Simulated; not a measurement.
# Si (Fd-3m): V_i (tetrahedral), q = 0, part 2 of 2

How does the lattice of Si (Fd-3m) respond to V_i (tetrahedral) at charge 0, and which states lie at the filling edge? The model is a cell of 64 host atoms with 1 V put in.

Plane-wave PAW DFT, PBE; relaxation and single points of a defect supercell.

So far: The structure; Geometry, PBE.

**3. Levels and charges at this geometry**

Level of this step: plane-wave PAW DFT, PBE; single point of a neutral defect supercell on the structure relaxed with PBE.

The relaxed structure is kept and the sampling changed to a 2×2×2 shifted mesh. This run also reports how far each state near the gap is spread, and the spin density at the nuclei.

The sampling is now a 2×2×2 shifted mesh.

The input, q0_M1.point/input.yaml:

```yaml
crystal:
  checkpoint: "../q0_M1.relax_smeared.run"
  host: checkpoint
basis:
  ecutwfc: 420
  xc_grid: 2
hamiltonian:
  xc: pbe
kpoints:
  mp_grid: { grid: [2, 2, 2], shift: [0.5, 0.5, 0.5] }
magnetization:
  spin_polarized: true
  initial_magnetization: 1
  spin_locking: { lock_magnetization: hard }
scf:
  occupations: { method: fermi_dirac, width: 0.01 }
  max_iter: 100
output:
  forces: true
  eigenvalues: true
  charged_corrections:
    epsilon: 12.98
    static_epsilon: 12.98
    defect_position: [0.5, 0.5, 0.750332]
  eigenstates: { localisation: true }
  populations: true
  efg: {}
  band_densities: [{ bands: [v1, v1] }, { bands: [c1, c1] }]
  write_density: true
  write_potential: true
  volumetric_format: npy
checkpoint:
  read: "../q0_M1.relax_smeared.run"
  write: "../q0_M1.point.run"
  compress: false
  write_wavefunctions: false
  write_every: 100000
```

Started as:

```
$ dft run input.yaml --threads 4 --pin off --max-ram 9420MiB --backend cpu --events-out ev --progress --plain --runs-dir out
```

Numbers of over 12 decimals in the logs are rounded to 6 here.

Output:

```text
[...]
crystal.checkpoint: the structure is that of <dir>, a `relax` run, at its step 11: its result, under pbe at a charge of 0 e; 65 atoms read, 1 with a starting moment; crystal.structure_sha256 for this input is
[...]
Crystal: 65 atoms, lattice volume = 1309.184 Å³
Basis set: ecut = 420 eV, 25677 PW (Γ), exchange–correlation on 150×150×150 points (8 copies of the dense FFT grid, shifted against one another)
Bands: 200, of which v1, the nominal top of the filled ones, is band 135 counted from 1 (134 counted from 0)
Symmetry: 1 space group operations
[...]
k-points: 4 of 8 (time reversal used)
[...]
Stability of the state it starts from, as read at its close in the collinear treatment: not read negative (Ritz values of 1 − χ₀K, real part plus size of imaginary part, from 0.63 to 0.97, by its mixing steps under no symmetry); [...]
Starting moments: Σ|m| = 1 μB on 1 of 65 sites; this step starts from the density that it was given
[...]
iter 1 solved again at ethr=2.72e-4 eV; its pass at ethr=3.10e-3 eV (dr2=7.31e-1 eV) is discarded
SCF iter   1: F=—  HF=-43602.383896 eV  |F-HF|=—  |Δ(HF+E_count)|=         —  Δρ=3.74e-3 (↑3.74e-3 ↓1.74e-3)  dr2=7.31e-1  dr2_m=2.00e-2  M=1.000 μB ∫|m|=1.173 μB  β_m=0.30  ethr=2.72e-4  ⟨swp⟩=5.0  Hψ=9857  notcnv=0
[...]
spin=Collinear: Resta preconditioning applied to the charge; magnetization (m = ρ↑ − ρ↓) channel mixes plain (no charge-response kernel on spin).
SCF iter   2: F=—  HF=-43602.426878 eV  |F-HF|=—  |Δ(HF+E_count)|=   4.30e-2  Δρ=4.58e-3 (↑3.36e-3 ↓4.58e-3)  dr2=1.67e0  dr2_m=7.01e-3  M=1.000 μB ∫|m|=1.184 μB  β_m=0.18  ethr=2.72e-4  ⟨swp⟩=4.0  Hψ=3788  notcnv=0
[...]
SCF iter  13: F=-43602.351081 eV  HF=-43602.351081 eV  |F-HF|=1.98e-9  |Δ(HF+E_count)|=   1.49e-9  Δρ=2.30e-7 (↑2.30e-7 ↓2.07e-7)  dr2=2.79e-9  dr2_m=3.95e-10  M=1.000 μB ∫|m|=1.326 μB  ethr=1.09e-11  ⟨swp⟩=7.0  Hψ=6814  notcnv=0
SCF 1 converged in 13 iterations: F = -43602.351081 eV  dr2 = 2.79e-9
[...]
SCF converged after 13 iterations
[...]
Magnetization: 1.0000 μB (135.0000 up, 134.0000 down)
Absolute magnetization: 1.3294 μB (∫|ρ↑−ρ↓|, with the PAW one-centre terms)
[...]
Per-site moments (μB) at R_I (Å): [(0.000205178, 0.976931), (0.00213574, 0.976934), (0.00213861, 0.976959), [... 62 left out ...]
Free energy (F): -43602.351081 eV
[...]
Internal energy: -43602.350153 eV  (E = F + TS)
E sigma→0 (E₀):  -43602.350617 eV
Entropy (-TS):   -0.000928 eV (-0.014 meV/atom)
Fermi energy:    6.656388 (↑ 6.741991, ↓ 6.656388) eV
[...]
--- Forces (eV/Å), atoms counted from 1 ---
  atom   1  Si     0.03363522     0.03126123    -0.04709582
  atom   2  Si     0.04522522     0.07619236     0.04274122
  [... 13 atoms left out ...]
  atom  16  Si    -0.22113917    -0.22039909    -0.22319452
  [... 10 atoms left out ...]
  atom  27  Si     0.11474159     0.01340298     0.01423055
  [... 3 atoms left out ...]
  atom  31  Si    -0.08692625     0.02452386     0.02859073
  [... 10 atoms left out ...]
  atom  42  Si     0.01299804     0.11465953     0.01351545
  [... 3 atoms left out ...]
  atom  46  Si     0.02449833    -0.08607813     0.02865344
  [... 2 atoms left out ...]
  atom  49  Si     0.00147492     0.00183127    -0.06461530
  [... 7 atoms left out ...]
  atom  57  Si     0.01273959     0.01277360     0.11532921
  atom  58  Si     0.00225627    -0.06450495     0.00142109
  [... 2 atoms left out ...]
  atom  61  Si     0.02438214     0.02564956    -0.08582018
  [... 3 atoms left out ...]
  atom  65  V      0.12166565     0.12245079     0.11625597
  max |Σ_I F_I| component: 3.22e-6 eV/Å
--- PAW observables at the nuclei: V_zz in 10²¹ V/m², potentials from the cell's mean, atoms counted from 1 ---
  [... 30 lines on atoms farther from the defect left out ...]
  atom  16  Si V_zz =    -3.481478   η = 0.0056   by run symmetry: allowed
            electrostatic potential = -1358.130128 V   contact ρ = 12810.744953 e/Å³   contact ρ_s (e/Å³): all electrons -0.133498, valence -0.131156
  [... 20 lines on atoms farther from the defect left out ...]
  atom  27  Si V_zz =    -0.457468   η = 0.7265   by run symmetry: allowed
[...]
atom  31  Si V_zz =    -4.166061   η = 0.2258   by run symmetry: allowed
[...]
atom  42  Si V_zz =    -0.458259   η = 0.7314   by run symmetry: allowed
[...]
atom  46  Si V_zz =    -4.168081   η = 0.2247   by run symmetry: allowed
[...]
atom  49  Si V_zz =    +1.296711   η = 0.4324   by run symmetry: allowed
[...]
atom  57  Si V_zz =    -0.449590   η = 0.9138   by run symmetry: allowed
[...]
atom  58  Si V_zz =    +1.304414   η = 0.4325   by run symmetry: allowed
[...]
atom  61  Si V_zz =    -4.174573   η = 0.2184   by run symmetry: allowed
[...]
atom  65  V  V_zz =    +1.505562   η = 0.0530   by run symmetry: allowed
[...]
--- Band table (eV; the first three rows and the last of 8) ---
[...]
[... further k-points left out ...]
--- Löwdin populations: 65 sites ---
  site symbol       q [e]    m [muB]
     0     Si      3.9635    -0.0001
     1     Si      3.9625     0.0041
  [... 13 atoms left out ...]
    15     Si      3.9137    -0.0232
  [... 10 atoms left out ...]
    26     Si      4.0179     0.0653
  [... 3 atoms left out ...]
    30     Si      3.9210    -0.0070
  [... 10 atoms left out ...]
    41     Si      4.0179     0.0652
  [... 3 atoms left out ...]
    45     Si      3.9210    -0.0070
  [... 2 atoms left out ...]
    48     Si      4.0422    -0.0000
  [... 7 atoms left out ...]
    56     Si      4.0187     0.0626
    57     Si      4.0422    -0.0001
  [... 2 atoms left out ...]
    60     Si      3.9215    -0.0068
  [... 3 atoms left out ...]
    64      V     12.5614     0.7602
  spilling = 0.010022 (of n_electrons = 269.000000)
--- Band densities, each state counted as filled ---
  window                                       electrons  max residual (eV)  cut levels
  bands: [v1, v1]                    1.000000 + 1.000000             3.4e-4           0
  bands: [c1, c1]                    1.000000 + 1.000000             4.5e-4           1
```

It took 3.4 min on 4 threads of Arm Neoverse V2, shared host; peak memory 5.2 GiB; 13 min of CPU time.

In the SCF lines HF is the Harris–Foulkes energy and dr2 the Hartree energy of the density residual, in eV; the loop may stop once dr2 is under the threshold and the program's other checks hold. Hψ counts applications of the Hamiltonian.

Under PBE at a 2×2×2 shifted mesh the largest force component on this structure is 0.22 eV/Å, so it isn't at rest in these settings.

States next to the filling edge at the first k-point, on the run's own zero (eigenstates.tsv). The participation number counts the atoms that a state is spread over, of 65; bands count from 0.

| spin | band | energy (eV) | occupation | participation | largest share on | share |
| --- | --- | --- | --- | --- | --- | --- |
| down | 128 | 5.308 | 1.00 | 49.8 | Si56 | 0.04 |
| down | 129 | 5.424 | 1.00 | 55.0 | Si32 | 0.02 |
| down | 130 | 5.799 | 1.00 | 59.0 | V65 | 0.04 |
| down | 131 | 5.799 | 1.00 | 59.0 | V65 | 0.04 |
| down | 132 | 6.612 | 0.99 | 9.7 | V65 | 0.30 |
| down | 133 | 6.614 | 0.98 | 9.7 | V65 | 0.30 |
| down | 134 | 6.689 | 0.04 | 9.3 | V65 | 0.30 |
| down | 135 | 7.091 | 0.00 | 24.8 | V65 | 0.16 |
| down | 136 | 7.092 | 0.00 | 24.9 | V65 | 0.16 |
| down | 137 | 7.260 | 0.00 | 43.9 | V65 | 0.10 |
| down | 138 | 7.518 | 0.00 | 19.6 | V65 | 0.20 |
| up | 129 | 5.423 | 1.00 | 55.0 | Si8 | 0.02 |
| up | 130 | 5.773 | 1.00 | 53.4 | V65 | 0.06 |
| up | 131 | 5.773 | 1.00 | 53.4 | V65 | 0.06 |
| up | 132 | 6.152 | 1.00 | 5.0 | V65 | 0.43 |
| up | 133 | 6.462 | 1.00 | 8.5 | V65 | 0.32 |
| up | 134 | 6.464 | 1.00 | 8.5 | V65 | 0.32 |
| up | 135 | 7.026 | 0.00 | 17.7 | V65 | 0.20 |
| up | 136 | 7.027 | 0.00 | 17.7 | V65 | 0.20 |
| up | 137 | 7.176 | 0.00 | 55.2 | V65 | 0.06 |
| up | 138 | 7.422 | 0.00 | 18.3 | V65 | 0.21 |
| up | 139 | 7.422 | 0.00 | 18.2 | V65 | 0.21 |

Under PBE at the first k-point of a 2×2×2 shifted mesh, the highest filled state is spin down, spread over 10 of 65 atoms, and the lowest empty one, 0.07 eV above it, is spin down, spread over 9 of 65 atoms.

Löwdin populations of the atoms near the centre, and their excess over far atoms of the same element, which can also hold differences between inequivalent host sites (the log counts sites from 0):

```csv
atom,distance from the centre (Å),electrons,excess
V65,0.02,12.561,-
Si31,2.40,3.921,-0.043
Si46,2.40,3.921,-0.043
Si61,2.42,3.922,-0.042
Si16,2.46,3.914,-0.050
Si27,2.72,4.018,0.054
Si42,2.72,4.018,0.054
Si57,2.74,4.019,0.055
```

The largest moments in the atoms' spheres: V65 0.59, Si27 0.02, Si42 0.02, Si57 0.02, Si12 0.02, Si64 0.00 μB.

Contact couplings A = (2/3) μ0 ge μB gN μN ρs / (2S h), for each element's most abundant magnetic isotope:

| atom | isotope | distance from the centre (Å) | contact spin density (e/Å³) | A (MHz) |
| --- | --- | --- | --- | --- |
| V65 | 51V | 0.02 | -0.379 | -66.1 |
| Si12 | 29Si | 4.82 | 0.313 | -41.2 |
| Si61 | 29Si | 2.42 | -0.163 | 21.5 |
| Si46 | 29Si | 2.40 | -0.161 | 21.2 |
| Si31 | 29Si | 2.40 | -0.161 | 21.2 |
| Si16 | 29Si | 2.46 | -0.133 | 17.6 |
| Si40 | 29Si | 5.93 | 0.0904 | -11.9 |
| Si24 | 29Si | 5.93 | 0.0904 | -11.9 |
| Si64 | 29Si | 5.95 | 0.0904 | -11.9 |
| Si48 | 29Si | 4.55 | 0.0669 | -8.8 |

Spin density in the ac plane at fractional y = 0.500, through the centre, with atoms of Si and V within 0.45 Å of it.

Ten even steps from '0' (0.00 e/Å³) to '9' (0.57 e/Å³), each cell a mean:
```
0000000000000000000000000000000
0000000000000000000000000000000
0000000000000000000000000000000
0000000000000000000000000000000
0000000000000012210000000000000
0000000000000049810000000000000
0000000000000047510000000000000
0000000000000000000000000000000
0000000000000000000000000000000
0000000000000000000000000000000
0000000000000000000000000000000
0000000000000000000000000000000
0000000000000000000000000000000
0000000000000000000000000000000
0000000000000000000000000000000
0000000000000000000000000000000
0000000000000000000000000000000
0000000000000000000000000000000
0000000000000000000000000000000
0000000000000000000000000000000
0000000000000000000000000000000
0000000000000000000000000000000
0000000000000000000000000000000
0000000000000000000000000000000
```
Columns run along a (10.9 Å), rows up along c (10.9 Å). Atoms in or near the plane, at fractional coordinates: Si at (0.00, 0.00), Si at (0.25, 0.25), Si at (0.00, 0.50), Si at (0.25, 0.75), Si at (0.50, 0.00), Si at (0.75, 0.25), Si at (0.50, 0.50), Si at (0.76, 0.75), V at (0.50, 0.75).

Electrostatic potential energy in the ac plane at fractional y = 0.500, through the centre, with atoms of Si and V within 0.45 Å of it. With pseudopotentials it is smooth inside the atoms' cores, unlike the true potential.

Ten even steps from '_' (-51 eV) to '@' (10 eV), each cell a mean:
```
__::**@@@@@@@@@@@@@@@@@@@@##--__..==%%@@@@@@@@@@@@@@@@@@%%++..
++##%%@@@@@@@@@@@@@@@@@@@@%%##****%%@@@@@@@@@@@@@@@@@@@@@@%%**
@@@@@@@@@@@@@@@@@@@@@@@@@@@@@@@@@@@@@@@@@@@@@@@@@@@@@@@@@@@@@@
@@@@@@@@@@@@@@%%%%%%@@@@@@@@%%%%%%%%@@@@@@@@%%%%%%@@@@@@@@@@@@
@@@@@@@@@@%%**----**%%@@@@##++====**%%@@@@%%++--==**%%@@@@@@@@
@@@@@@@@@@##::____::##%%%%++==++++==##@@%%**..____==%%@@@@@@@@
@@@@@@@@@@##--____--##@@%%**========##@@%%**::__..==%%@@@@@@@@
@@@@@@@@@@%%##**++##%%@@@@%%**++++##@@@@@@%%##++**%%@@@@@@@@@@
@@@@@@@@@@@@@@@@@@@@@@@@@@@@@@%%%%@@@@@@@@@@@@@@@@@@@@@@@@@@@@
%%%%@@@@@@@@@@@@@@@@@@@@@@@@%%%%%%@@@@@@@@@@@@@@@@@@@@@@@@@@%%
::==##@@@@@@@@@@@@@@@@@@@@%%++----**%%@@@@@@@@@@@@@@@@@@%%**--
__..++%%@@@@@@@@@@@@@@@@@@**..____--%%@@@@@@@@@@@@@@@@@@%%==__
__::**@@@@@@@@@@@@@@@@@@@@**::__..==%%@@@@@@@@@@@@@@@@@@%%++..
**##%%@@@@@@@@@@@@@@@@@@@@%%##++**%%@@@@@@@@@@@@@@@@@@@@@@%%**
@@@@@@@@@@@@@@@@@@@@@@@@@@@@@@@@@@@@@@@@@@@@@@@@@@@@@@@@@@@@@@
@@@@@@@@@@@@@@%%%%%%@@@@@@@@@@@@@@@@@@@@@@@@%%%%%%@@@@@@@@@@@@
@@@@@@@@@@%%**----++%%@@@@@@@@@@@@@@@@@@@@##==--==##@@@@@@@@@@
@@@@@@@@@@##--____::**@@@@@@@@@@@@@@@@@@%%++______==%%@@@@@@@@
@@@@@@@@@@##==____--##@@@@@@@@@@@@@@@@@@%%**..__..++%%@@@@@@@@
@@@@@@@@@@@@##**++##%%@@@@@@@@@@@@@@@@@@@@%%**++**%%@@@@@@@@@@
@@@@@@@@@@@@@@@@@@@@@@@@@@@@@@@@@@@@@@@@@@@@@@@@@@@@@@@@@@@@@@
%%%%@@@@@@@@@@@@@@@@@@@@@@@@%%%%%%%%@@@@@@@@@@@@@@@@@@@@@@@@%%
--++##@@@@@@@@@@@@@@@@@@@@%%==::--**%%@@@@@@@@@@@@@@@@@@%%##==
__..**%%@@@@@@@@@@@@@@@@@@**..____--%%@@@@@@@@@@@@@@@@@@%%==__
```
Columns run along a (10.9 Å; values clipped at the 3rd and 97th percentile), rows up along c (10.9 Å). Atoms in or near the plane, at fractional coordinates: Si at (0.00, 0.00), Si at (0.25, 0.25), Si at (0.00, 0.50), Si at (0.25, 0.75), Si at (0.50, 0.00), Si at (0.75, 0.25), Si at (0.50, 0.50), Si at (0.76, 0.75), V at (0.50, 0.75).

Valence density in the ac plane at fractional y = 0.500, through the centre, with atoms of Si and V within 0.45 Å of it. It is the smooth field of the valence electrons, not physical close to the nuclei.

Ten steps, logarithmic in the rise over the least value, from '0' (0 e/Å³) to '9' (13 e/Å³), each cell a mean:
```
1222100000012222222110000001222
2222110000011222222110000011222
2211111111111222222111111111112
0011122222211222222122222221110
0001122222222357742222222221000
0000122112222489963222211221000
0001122112222479962222212221000
0001122222222245432222222221100
1111112221111222221111122211111
2221111001111222222111001111222
2222100000012222222110000011222
1222100000012221122100000001221
1222100000012221222110000001222
2222100000012222222110000011222
1111111111111111111111111111111
0111122222211100011112222221110
0001122222221000000122222221000
0001122112221000000122211221000
0001122212221000000122212221000
0001122222211000001122222221100
1111111221111111111111222111111
2221111001111222222111000111222
2222100000012222222110000011222
1222100000012221122110000001221
```
Columns run along a (10.9 Å), rows up along c (10.9 Å). Atoms in or near the plane, at fractional coordinates: Si at (0.00, 0.00), Si at (0.25, 0.25), Si at (0.00, 0.50), Si at (0.25, 0.75), Si at (0.50, 0.00), Si at (0.75, 0.25), Si at (0.50, 0.50), Si at (0.76, 0.75), V at (0.50, 0.75).

**4. What came out**

* charge: 0
* total moment: 1.00 μB, locked in the input
* energy gained in the first finished relaxation of this state as set up: 1.02 eV, from the start as set up
* largest displacement from the places given at the start: 0.09 Å
* neighbours of V65: Si 2.41, Si 2.41, Si 2.41, Si 2.45, Si 2.72, Si 2.72, Si 2.72 Å
* highest filled state at the first k-point: spin down, spread over 10 of 65 atoms
* lowest empty state at the first k-point: 0.07 eV above it, spin down, spread over 9 of 65 atoms
* largest moment in an atom's sphere: 0.59 μB on V65

What this shows: At charge 0 the cell relaxes by 1.02 eV from its start (a figure that depends in part on that start) in its first finished relaxation; after the last one (PBE) atoms stand up to 0.09 Å from the places given at the start; at the first k-point the highest filled state is spread over 10 of 65 atoms and the lowest empty one lies 0.07 eV above it. place-levels (PBE) holds charge 0 at 1 μB. The energy fell by 1.020 eV from the randomly displaced start; against the sites as typed, Si16 ends farthest off, by 0.09 Å, once the mean shift is taken out. Limits: PBE makes the gap too small and tends to spread out bound carriers; force components of up to 0.22 eV/Å remain in a run at the final settings.

[Logs are printed without paths, hosts, clocks, repeated set-up lines and the standing remarks that a program may print on its own settings, such as how far it seeks lower states.]

[Hosts, paths, dates, database ids (printed as entryN), source tags and the programs' standing remarks are cut or masked in the printed files.]

[A defect's name tells the site on which it was built; relaxed atoms can leave that site.]

[For some hosts the program warned that the k-mesh of the response run may be too coarse for force constants and the static dielectric constant; such warnings are not shown here.]
